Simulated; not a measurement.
# EuBPd3: which magnetic order is lowest, part 2 of 2

Wanted: the moments of EuBPd3 and the energy of each order that was tried.

Plane-wave spin-polarised DFT; first run at PBEsol with U = 6 eV on Eu f; each input names its own settings.

So far, largest site moment (μB): step 2 (order 1, typed as ferro +) 6.85; step 3 (run 2 (antiferro q=(1/2,1/2,1/2) +−)) 6.84.

In doubt: couplings from runs with rigid moments are approximate, which bears on exchange couplings and what follows from them.

## 4. Run 3 (antiferro q=(0,0,1/2) +−)

Level of this step: PBEsol with U = 6 eV on Eu f; plane-wave spin-polarised DFT, collinear, default PAW files, self-consistent single point.

A self-consistent run from these starting moments shows which magnetic state they lead to.

The cell is doubled to 10 atoms to hold this order.

This run holds the same structure in another cell (a 8.392 → 4.196 Å, b 5.934 → 4.196 Å, c 5.934 → 8.392 Å, α 60.0 → 90.0°, β 45.0 → 90.0°, γ 45.0 → 90.0°).

Contents of input.yaml:

```yaml
crystal:
  lattice:
    - [4.196, 0.0, 0.0]
    - [0.0, 4.196, 0.0]
    - [0.0, 0.0, 8.392]
  atoms:
    - { symbol: Eu, position: [0.0, 0.0, 0.0], spin: 7.0 }
    - { symbol: Eu, position: [0.0, 0.0, 0.5], spin: -7.0 }
    - { symbol: B, position: [0.5, 0.5, 0.25] }
    - { symbol: B, position: [0.5, 0.5, 0.75] }
    - { symbol: Pd, position: [0.0, 0.5, 0.25] }
    - { symbol: Pd, position: [0.0, 0.5, 0.75] }
    - { symbol: Pd, position: [0.5, 0.0, 0.25] }
    - { symbol: Pd, position: [0.5, 0.0, 0.75] }
    - { symbol: Pd, position: [0.5, 0.5, 0.0] }
    - { symbol: Pd, position: [0.5, 0.5, 0.5] }
magnetization:
  spin_polarized: true
kpoints:
  mp_grid: { grid: [8, 8, 4] }
hamiltonian:
  xc: pbesol
  hubbard:
    sites: [{ species: Eu, l: f, u_eff: 6.0 }]
    projectors: ortho-atomic
scf:
  occupations: { method: fermi_dirac, width: 0.15 }
  lower_state_search: "off"
checkpoint:
  write: ground.run
  compress: false
  write_wavefunctions: false
  write_every: 100000
```

On the command line:

```
$ dft run input.yaml --threads 4 --pin off --max-ram 8192MiB --backend cpu --events-out ev --progress --plain --runs-dir out
```

Numbers of over 12 decimals in the logs are rounded to 6 here.

The log of the run:

```text
[...]
Crystal: 10 atoms, lattice volume = 147.753 Å³
Basis set: ecut = 420 eV, 2841 PW (Γ)
Bands: 98, of which v1, the nominal top of the filled ones, is band 74 counted from 1 (73 counted from 0)
Symmetry: 16 space group operations
[...]
k-points: 45 of 256
[...]
Starting moments: Σ|m| = 14 μB on 2 of 10 sites
[...]
k-point 1 ↑: bands = [... 70 lower, 17.6070, 17.6070, 17.8246, 18.0973, 18.0973, 19.2068, 19.2068, 21.3358, ... 21 higher]
  k-point 2 ↑: bands = [... 70 lower, 17.5930, 17.6060, 17.8083, 18.7177, 18.7177, 18.7821, 18.7821, 21.3534, ... 21 higher]
  k-point 44 ↓: bands = [... 70 lower, 17.7876, 18.8427, 18.8947, 18.8947, 18.9204, 18.9204, 18.9354, 19.6713, ... 21 higher]
Occupation matrices written to <dir>
[key lines of the parts left out:]
SCF converged after 16 iterations (14 of them on 98 bands)
Magnetization: 0.0000 μB (74.0000 up, 74.0000 down)
Free energy (F): -59078.015221 eV
Fermi energy:    18.832867 eV
```

Run time: 8.4 s. Hardware: 4 threads of AMD EPYC 9B45 (Zen 5), shared host; peak memory 1.4 GiB.

Site moment by atom:

```csv
atom,site moment (μB)
Eu1,6.85
Eu2,-6.85
B3,0.00
B4,0.00
Pd5,0.00
Pd6,0.00
Pd7,0.00
Pd8,0.00
Pd9,-0.01
Pd10,0.01
```

The run ends antiferromagnetic, with moments up to 6.85 μB, 0.339 meV an atom below the first run in free energy.

## 5. Run 4 (antiferro q=(0,1/2,1/2) +−)

The density is converged from the given moments; the state reached depends on that start.

This order needs a doubled cell of 10 atoms.

This run holds the same structure in another cell (b 4.196 → 8.392 Å, c 8.392 → 5.934 Å, α 90.0 → 45.0°).

input.yaml, the sections that differ from step 4:

```yaml
crystal:
  lattice:
    - [4.196, 0.0, 0.0]
    - [0.0, 8.392, 0.0]
    - [0.0, 4.196, 4.196]
  atoms:
    - { symbol: Eu, position: [0.0, 0.0, 0.0], spin: 7.0 }
    - { symbol: Eu, position: [0.0, 0.5, 0.0], spin: -7.0 }
    - { symbol: B, position: [0.5, 0.0, 0.5] }
    - { symbol: B, position: [0.5, 0.5, 0.5] }
    - { symbol: Pd, position: [0.0, 0.0, 0.5] }
    - { symbol: Pd, position: [0.0, 0.5, 0.5] }
    - { symbol: Pd, position: [0.5, 0.75, 0.5] }
    - { symbol: Pd, position: [0.5, 0.25, 0.5] }
    - { symbol: Pd, position: [0.5, 0.25, 0.0] }
    - { symbol: Pd, position: [0.5, 0.75, 0.0] }
kpoints:
  mp_grid: { grid: [8, 4, 8] }
# magnetization, hamiltonian, scf, checkpoint: as in step 4
```

The log of the run:

```text
[...]
Crystal: 10 atoms, lattice volume = 147.753 Å³
Basis set: ecut = 420 eV, 2871 PW (Γ)
Bands: 98, of which v1, the nominal top of the filled ones, is band 74 counted from 1 (73 counted from 0)
Symmetry: 16 space group operations
[...]
k-points: 45 of 256
[...]
Starting moments: Σ|m| = 14 μB on 2 of 10 sites
[...]
k-point 1 ↑: bands = [... 70 lower, 17.5501, 17.7408, 17.7862, 18.0962, 18.0977, 18.8431, 19.5932, 20.9086, ... 21 higher]
  k-point 2 ↑: bands = [... 70 lower, 17.6141, 17.7212, 17.7247, 18.7415, 18.7508, 18.9656, 20.2369, 20.6386, ... 21 higher]
  k-point 44 ↓: bands = [... 70 lower, 17.5977, 17.6706, 17.7557, 19.0414, 19.1590, 19.4110, 19.6242, 20.7066, ... 21 higher]
Occupation matrices written to <dir>
[key lines of the parts left out:]
SCF converged after 16 iterations (14 of them on 98 bands)
Magnetization: 0.0000 μB (74.0000 up, 74.0000 down)
Free energy (F): -59078.018925 eV
Fermi energy:    18.833366 eV
```

It took 8.1 s on 4 threads; peak memory 1.4 GiB.

The run ends antiferromagnetic, with moments up to 6.85 μB, 0.709 meV an atom below the first run in free energy.

## 6. The states side by side

Lowest of the starts tried; no proof of the ground state. Ranking, by row:

```csv
typed order,final state,order kept,energy over the lowest (meV an atom),energy (meV a magnetic atom),largest moment (μB),net moment (μB a cell),atoms
"antiferro q=(0,1/2,1/2) +-",antiferromagnetic,yes,0,0,6.85,0,10
"antiferro q=(0,0,1/2) +-",antiferromagnetic,yes,0.37,1.852,6.85,0,10
"antiferro q=(1/2,1/2,1/2) +-",antiferromagnetic,yes,0.529,2.645,6.845,0,10
ferro +,ferromagnetic,yes,0.709,3.546,6.849,7.079,5
```

## 7. Check by the couplings

Couplings from a run on the lowest state (rigid moments), for some of the shells:

```csv
pair,distance (Å),mean J (meV),range within the shell (meV)
Eu–Eu,4.20,-0.153,0.012
Eu–Eu,5.93,-0.121,0
Eu–Eu,7.27,0.0444,0
Eu–Eu,8.39,0.0145,0
Eu–Eu,9.38,-0.0187,0
```

With E = −Σ J e·e over ordered pairs, summed pair by pair out to 10.28 Å, the orders cost (meV a magnetic atom):

```csv
typed order,self-consistent,from the couplings
"antiferro q=(0,1/2,1/2) +-",0.0,0.0
"antiferro q=(0,0,1/2) +-",1.9,1.7
"antiferro q=(1/2,1/2,1/2) +-",2.6,1.3
ferro +,3.5,3.3
```

## 8. Results

- lowest state found: antiferromagnetic (typed antiferro q=(0,1/2,1/2) +−)
- largest site moment in that state: 6.85 μB
- net moment a cell in that state: 0 μB
- next state: antiferromagnetic, 1.85 meV a magnetic atom higher

Of the runs that finished, the antiferromagnetic state from the start «antiferro q=(0,1/2,1/2) +−» lies lowest, with moments up to 6.85 μB, 1.9 meV a magnetic atom below the next, another antiferromagnetic state. The two lowest states lie so close that the mesh, the functional or spin–orbit coupling could swap them. The moments on Eu change by no more than 1 % between the orders, so they keep their size. The couplings rank the orders otherwise than the self-consistent runs; why was not tested. These are free energies at a smearing of 0.15 eV.

What this leaves open: Only free energies at a smearing of 0.15 eV are compared; with states at the Fermi level the differences shift at zero width. Only the starts of this study were tried, which is no proof of the ground state: further patterns and wavevectors are not in the ranking. The cell is a database entry; whether it is the phase that this substance takes at low temperature was not checked, so the results belong to this structure alone. The program's own search for lower states was off in the run that this rests on. The 4f shell is half filled, so it carries no orbital moment to first order.

[Logs and program files are shortened in this print: banners, set-up blocks, solver, clock and traceback lines can be left out without a mark of their own.]

[Logs are printed without paths, hosts, clocks, repeated set-up lines and the standing remarks that a program may print on its own settings, such as how far it seeks lower states.]

[Hosts, paths, dates, database ids (printed as entryN), source tags and the programs' standing remarks are cut or masked in the printed files.]

[Where a cell is said to come from a database of computed structures, the database is the Materials Project.]
